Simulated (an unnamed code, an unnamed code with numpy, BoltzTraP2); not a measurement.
**BN: polar coupling, polarons and model mobilities**

Aim: how strongly do carriers in BN couple to the lattice, and what mobility can be expected?

Method: DFT PBE, scalar-relativistic, plane waves, PAW, in the unnamed code.

Report form: the programs' logs are mostly left out.

### 1. The structure

It takes space group P6_3mc (No. 186, hexagonal). The conventional cell has a = 2.555 Å, b = 2.555 Å, c = 4.225 Å, α = 90.00°, β = 90.00°, γ = 120.00°. Nearest to B lie 4 N at 1.57 to 1.58 Å. Nearest to N lie 4 B at 1.57 to 1.58 Å. Farther neighbours and most contacts between anions are not listed.

### 2. Tighter thresholds

The runs that follow take small differences, which need a base closer to rest than an ordinary relaxation gives.

input.yaml reads:

```yaml
crystal:
  lattice:
    - [2.5545802336, 0.0, 0.0]
    - [-1.2772901168, 2.2123313783, 0.0]
    - [0.0, 0.0, 4.224514613]
  atoms:
    - { symbol: B, position: [0.6666666667, 0.3333333333, 0.9998058472] }
    - { symbol: B, position: [0.3333333333, 0.6666666667, 0.4998058472] }
    - { symbol: "N", position: [0.6666666667, 0.3333333333, 0.6251941528] }
    - { symbol: "N", position: [0.3333333333, 0.6666666667, 0.1251941528] }
kpoints:
  mp_grid: { grid: [12, 12, 6] }
hamiltonian:
  xc: pbe
scf:
  occupations: { method: fixed }
output:
  forces: true
  stress: true
  eigenvalues: true
relax:
  adjacent_minimum: "off"
  f_tol: 0.001
  max_steps: 60
  cell: { stress_tol: 0.01 }
```

Launch:

```
$ dft run input.yaml --threads 2 --pin off --max-ram 5120MiB --backend cpu --events-out ev --progress --plain --runs-dir out
```

Wall time 3.5 s (2 threads of Arm Neoverse V2, shared host); peak memory 0.29 GiB; 6.6 s of CPU time.

Little changed from the start: no atom moved by 0.005 Å and no cell edge by 0.1 %.

This step gave:

```yaml
free_energy: -1084.4829 eV
pressure: -0.006257 GPa
energy_per_atom: -271.1207 eV
volume_per_atom: 5.969 Å³
vbm_k: 0, 0, 0
cbm_k: 0.3333, 0.3333, 0
gap_on_the_ground_state_mesh: 5.227 eV
direct_gap_on_the_ground_state_mesh: 8.245 eV
```

### 3. Effective masses

Central differences along 13 directions give the curvature at each extremum. Two step lengths are used, which the caption names.

input.yaml reads:

```yaml
crystal:
  lattice:
    - [2.5545414622, 0.0, 0.0]
    - [-1.2772707311, 2.2122978012, 0.0]
    - [0.0, 0.0, 4.2245536798]
  atoms:
    - { symbol: B, position: [0.6666666667, 0.3333333333, 0.9998056316] }
    - { symbol: B, position: [0.3333333333, 0.6666666667, 0.4998056316] }
    - { symbol: "N", position: [0.6666666667, 0.3333333333, 0.6251943684] }
    - { symbol: "N", position: [0.3333333333, 0.6666666667, 0.1251943684] }
kpoints:
  mp_grid: { grid: [12, 12, 6] }
hamiltonian:
  xc: pbe
scf:
  occupations: { method: gaussian, width: 0.01 }
  n_extra_bands: 10
output:
  eigenvalues: true
  eigenstates:
    kpoints:
      - [0.333333333, 0.333333333, 0.0]
      - [0.336585877, 0.331707062, 0.0]
      - [0.333333333, 0.336150118, 0.0]
      - [0.333333333, 0.333333333, 0.005378869]
      - [0.335633229, 0.334175153, 0.0]
      - [0.335633229, 0.330191618, 0.0]
      - [0.335633229, 0.332183386, 0.003803435]
      - [0.335633229, 0.332183386, -0.003803435]
      [... 98 more points cut here ...]
checkpoint:
  read: start.run
  write: ck
  compress: false
  write_wavefunctions: false
  write_every: 100000
```

Wall time 2.8 s (2 threads); peak memory 0.28 GiB.

Numbers from this step:

- gap: 5.227 eV
- least direct gap at the extrema: 8.345 eV

Principal masses from central differences at 0.008 and 0.03 1/Å; none where several bands meet, where no mass tensor could be fitted or where the gap at the point is too small for a parabola. Band extrema:

```csv
band,point,k1,k2,k3,valleys in the zone,degeneracy,E - E_VBM (eV),direct gap there (eV),m1 (m_e),m2 (m_e),m3 (m_e),DOS mass of one valley (m_e),conductivity mass (m_e),non-parabolicity (1/eV)
conduction,K,0.3333,0.3333,0,2,1,5.227,10.59,0.307,0.514,0.514,0.433,0.42,-
valence,Γ,0,0,0,1,2,0,8.345,-,-,-,-,-,-
```

The refined gap is 5.227 eV, within a few meV of the value on the ground-state mesh.

### 4. Deformation potentials

Levels of different cells share no zero. Differences between bands need none; single edges are taken against the potential at the nuclei.

This step: DFT PBE, scalar-relativistic, plane waves, PAW (unnamed code with numpy post-processing).

This step gave:

| Item | Value |
| --- | --- |
| conduction volume potential | 3.105 eV, from the electrostatic potential at the nuclei |
| valence volume potential | 1.142 eV, from the electrostatic potential at the nuclei |
| longitudinal constants | 921.5, 921.5, 1008 GPa, along x, y and z of the run's Cartesian frame, ions relaxed |
| modulus for uniform scaling (Voigt) | 371.1 GPa |
| bulk modulus | 371.1 GPa |
| volume deformation potential of the gap | 1.963 eV, dE_gap/dlnV |
| pressure coefficient of the gap | -5.3 meV/GPa |

Central differences at +-0.005; hydro per unit volume strain; mean over a degenerate set; potential at the nuclei: smooth potential under a Gaussian of 0.2 Å, mean over atoms; neither reference gives absolute potentials. Deformation, by row:

```csv
strain,band,point,kx (Å⁻¹),ky (Å⁻¹),kz (Å⁻¹),"dE/d(strain), from the electrostatic potential at the nuclei (eV)",the same from the deepest semicore band (eV),lowest branch less the mean (eV),highest branch less the mean (eV)
hydro,conduction,K,-1.64,0,0,3.105,-,-,-
hydro,valence,Γ,0,0,0,1.142,-,0,0
xx,conduction,K,-1.64,0,0,4.477,-,-,-
xx,valence,Γ,0,0,0,0.67,-,-3.618,3.618
zz,conduction,K,-1.64,0,0,0.389,-,-,-
zz,valence,Γ,0,0,0,2.07,-,0,0
```

One per cent more volume, by uniform scaling, moves the gap of 5.23 eV by +20 meV.

### 5. Zone-centre phonons and dielectric response

The response to fields and displacements at Γ gives ε∞, the Born charges and the optical modes.

This step: DFT PBE, scalar-relativistic, plane waves, PAW (unnamed code).

input.yaml, the sections that differ from step 3:

```yaml
scf:
  occupations: { method: fixed }
output:
  eigenvalues: true
phonons:
  method: dfpt
  dielectric: true
  rigid_motions: translations
# crystal, kpoints, hamiltonian: as in step 3
# checkpoint: removed
```

Elapsed: 35 s, on 2 threads; peak memory 0.57 GiB; 68 s of CPU time.

This step gave:

| Item | Value |
| --- | --- |
| point group | 6mm |

ε∞:

```
4.57 0.00 0.00
0.00 4.57 0.00
0.00 0.00 4.73
```

ε₀ (ions relaxed, fixed cell):

```
6.71 0.00 0.00
0.00 6.71 0.00
0.00 0.00 7.27
```

Born charge (rows field, columns displacement) (e), principal values of the symmetric part by kind of site:

| atom | atoms with these values | low | middle | high | mean |
| --- | --- | --- | --- | --- | --- |
| B1 | 2 | 1.85 | 1.85 | 1.95 | 1.88 |
| N3 | 2 | -1.95 | -1.85 | -1.85 | -1.88 |

In full for B1:

```
1.85 0.00 0.00
0.00 1.85 0.00
0.00 0.00 1.95
```

Transverse modes. Lines of the infrared spectrum (strongest = 100):

| position (cm⁻¹) | label | IR intensity ((D/A)^2/amu), degenerate modes summed, relative |
| --- | --- | --- |
| 472 | E2 | 0.0 |
| 939 | E2 | 0.0 |
| 949 | B1 | 0.0 |
| 1006 | A1 | 56 |
| 1040 | E1 | 100 |
| 1110 | B1 | 0.0 |

No LO-TO term; unit eigenvectors of the mass-weighted matrix. The modes at Γ (shares of kinetic energy by element, %):

```
mode  frequency (cm⁻¹)  symmetry  B %  N %
   1               0.0         -   44   56
   2               0.0         -   44   56
   3               0.0         -   44   56
   4             471.8        E2   40   60
   5             471.8        E2   40   60
   6             939.2        E2   60   40
   7             939.2        E2   60   40
   8             949.3        B1   25   75
   9            1006.1        A1   56   44
  10            1040.0        E1   56   44
  11            1040.0        E1   56   44
  12            1110.0        B1   75   25
```

Displacements in mode 4 (471.8 cm⁻¹), the largest set to 1:
```
B1   0.00  0.93  0.00
B2   0.00 -0.93  0.00
N3   0.00 -1.00  0.00
N4   0.00  1.00  0.00
```

Displacements in mode 11 (1040.0 cm⁻¹), the largest set to 1:
```
B1   0.17  1.00  0.00
B2   0.17  1.00  0.00
N3  -0.13 -0.77  0.00
N4  -0.13 -0.77  0.00
```

The ions raise the dielectric constant from 4.62 to 6.89, as means over the axes. At Γ itself the modes leave out the LO-TO term; with it the longitudinal polar modes lie above their transverse partners.

### 6. Models fed with these numbers

The masses and dielectric data now enter closed formulas: Feynman's polaron for polar coupling.

This step: DFT PBE, scalar-relativistic, plane waves, PAW (unnamed code with numpy post-processing).

This step gave:

- electron hydrogenic level: 120 meV, effective-mass donor or acceptor, conductivity mass and static constant
- electron bohr radius: 8.69 Å
- Fröhlich estimate of the gap shift: -170.3 meV, zero-point, weak-coupling estimate

Isotropic Froehlich model, one effective LO mode; binding, v, w, mass and radius near 0 K, while the mobility takes v and w at 300 K. Polarons, by row:

```
 carrier  Froehlich alpha  alpha hw (meV)  Feynman binding energy (meV)     v     w  model mass v²/w² (band masses)  radius (Å)  Hellwarth mobility at 300 K (cm²/Vs)
electron            0.438            68.3                          68.9  2.99  2.89                            1.07        29.1                                  1700
    hole            0.658             102                           104  3.02  2.86                            1.11        15.7                                   480
```

Polar modes alone. Electron mobility, Hellwarth polaron against temperature:

```csv
temperature (K),"electron mobility, Hellwarth polaron (cm²/Vs)"
100,1.0e8
150,3.7e5
200,24000
300,1700
400,484
500,234
700,105
```

Polar modes alone. The hole mobility, Hellwarth polaron by temperature:

```
temperature (K)  hole mobility, Hellwarth polaron (cm²/Vs)
            100                                      3.0e7
            150                                      1.0e5
            200                                       6750
            300                                        480
            400                                        136
            500                                       65.9
            700                                       29.7
```

Formulas: α = (e²/4πε₀ħ)(1/ε∞ − 1/ε₀)√(m/2ħω) with the density-of-states mass of one valley; Feynman's variational v and w at temperature (Ōsaka), with Hellwarth's mobility on the conductivity mass; acoustic rate ∝ D² kT g(E)/C; Brooks–Herring impurities; elastic rates added at each energy, and the polar term solved with its in-scattering on Rode's ladder of energies E ± ħω; hydrogenic level 13.6 eV · m/ε₀² on the conductivity mass.

The models took:

| Quantity | Value |
| --- | --- |
| masses from | DFT PBE, scalar-relativistic, plane waves, PAW  |
| coupling from | DFT PBE, scalar-relativistic, plane waves, PAW  |
| ε∞ | 4.623  |
| ε static | 6.894  |
| LO energy | 155.7 meV, effective (Hellwarth-Biaggio B) |
| longitudinal modulus | 950.3 GPa |
| potential reference | electrostatic potential at the nuclei  |
| electron DOS mass | 0.433 m_e, one valley and band |
| electron conductivity mass | 0.42 m_e |
| electron valleys or bands | 2  |
| hole DOS mass | 0.976 m_e, one valley and band |
| hole conductivity mass | 0.949 m_e |
| hole valleys or bands | 2  |

### 7. What came out

* electron polaron: α = 0.438, binding 68.9 meV, Hellwarth mobility (polar modes) 1700 cm²/Vs at 300 K
* hole polaron: α = 0.658, binding 104 meV, Hellwarth mobility (polar modes) 480 cm²/Vs at 300 K
* electron hydrogenic level: 120 meV, effective-mass donor or acceptor, conductivity mass and static constant
* electron bohr radius: 8.69 Å
* Fröhlich estimate of the gap shift: -170.3 meV, zero-point, weak-coupling estimate

In words: Both carriers couple weakly to the polar modes (α under 1), and a band picture holds. No relaxation-time mobility is given for the electron: the model takes no shear part into its acoustic potential for this edge. No relaxation-time mobility is given for the hole: the model takes no shear part into its acoustic potential for this edge. The continuum model cannot tell whether a carrier traps itself on a few atoms, as holes do in many halides and oxides. These are closed-form models on parabolic, isotropic bands, good for trends. They leave out intervalley, optical deformation and piezoelectric scattering, so where polar coupling is weak the mobilities can be several times too high, for holes up to ten times. Semilocal functionals usually give gaps that are too small, and light masses that are too light along with them.

[Launcher and loader lines and one remark on files are left out of these logs.]

[Logs are printed without paths, hosts, clocks, repeated set-up lines and the standing remarks that a program may print on its own settings, such as how far it seeks lower states.]

[Hosts, paths, dates, database ids (printed as entryN), source tags and the programs' standing remarks are cut or masked in the printed files.]
